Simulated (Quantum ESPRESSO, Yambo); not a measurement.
Related calculations, starting from AlN (F-43m).

```cif
data_structure
_symmetry_space_group_name_H-M 'P 1'
_symmetry_Int_Tables_number 1
_cell_length_a 3.0886
_cell_length_b 3.0886
_cell_length_c 3.0886
_cell_angle_alpha 60.000
_cell_angle_beta 60.000
_cell_angle_gamma 60.000
_cell_volume 20.83
loop_
_atom_site_label
_atom_site_type_symbol
_atom_site_fract_x
_atom_site_fract_y
_atom_site_fract_z
_atom_site_occupancy
Al1 Al 0.00000 0.00000 0.00000 1
N2 N 0.75000 0.75000 0.75000 1
```

The cell and positions are those that the Materials Project relaxed with its own functionals (PBE, PBE+U or r2SCAN), kept fixed. This is not the form that AlN usually takes at ambient conditions.

Binding of the lowest exciton below the direct gap on several meshes. The term is the screened Coulomb energy of one cell of the mesh. Program: Yambo 5.3.0.

```csv
run,mesh cell's Coulomb term (eV),binding (eV)
12×12×12,0.2864,0.268
8×8×8,0.4283,0.384
6×6×6,0.5608,0.493
4×4×4,0.7516,0.639
```

**Question.** Fit the values against the mesh cell's Coulomb term by a straight line and predict the withheld run, 10×10×10 (mesh cell's Coulomb term = 0.3436). How good is the prediction?

Least squares: the means are x = 0.5068 and y = 0.446 eV; Σ(x − x̄)(y − ȳ) = 0.09402 and Σ(x − x̄)² = 0.1176, so the slope is 0.7998.

binding: 0.041 +0.7998 x eV, with an r.m.s. residual of 0.002 eV. It predicts 0.315 eV; the run gave 0.314 eV, a miss of −0.001 eV, 0 % of the range of the series. The prediction is good.

The binding follows the mesh's own term while the mesh is too coarse to resolve the exciton, and levels off only beyond that, so no converged binding can be read from this line.

Limits: not at the basis limit; coarse k mesh.

Measured cost of this study's runs, whether or not they are used above (PBE, AlN, 2 atoms, cutoff 72 Ry), all on 8 MPI ranks of Intel Xeon at 2.60GHz (Ice Lake), shared host:

| program | run | k-mesh | bands | wall time |
| --- | --- | --- | --- | --- |
| Quantum ESPRESSO's pw.x | SCF | 8×8×8 | – | 2.1 s |
| Quantum ESPRESSO's pw.x | states at fixed density | 6×6×6 | 12 | 1.2 s |
| Quantum ESPRESSO's pw.x | states at fixed density | 8×8×8 | 12 | 1.3 s |
| Quantum ESPRESSO's pw.x | states at fixed density | 10×10×10 | 12 | 1.5 s |
| Quantum ESPRESSO's pw.x | states at fixed density | 12×12×12 | 12 | 1.7 s |

Each time is that of one step. Some steps read the files of earlier runs, which need not all be listed here.

[Paths, hosts, dates, memory and timing lines, banners, echoed tables and standing remarks are left out of the program output.]

[Logs are printed without paths, hosts, clocks, repeated set-up lines and the standing remarks that a program may print on its own settings, such as how far it seeks lower states.]

[Runs of the session that timed out or met a known fault of the program may be left out.]

[Hosts, paths, dates, database ids (printed as entryN), source tags and the programs' standing remarks are cut or masked in the printed files.]

[This study's Quantum ESPRESSO runs used version 7.5.]
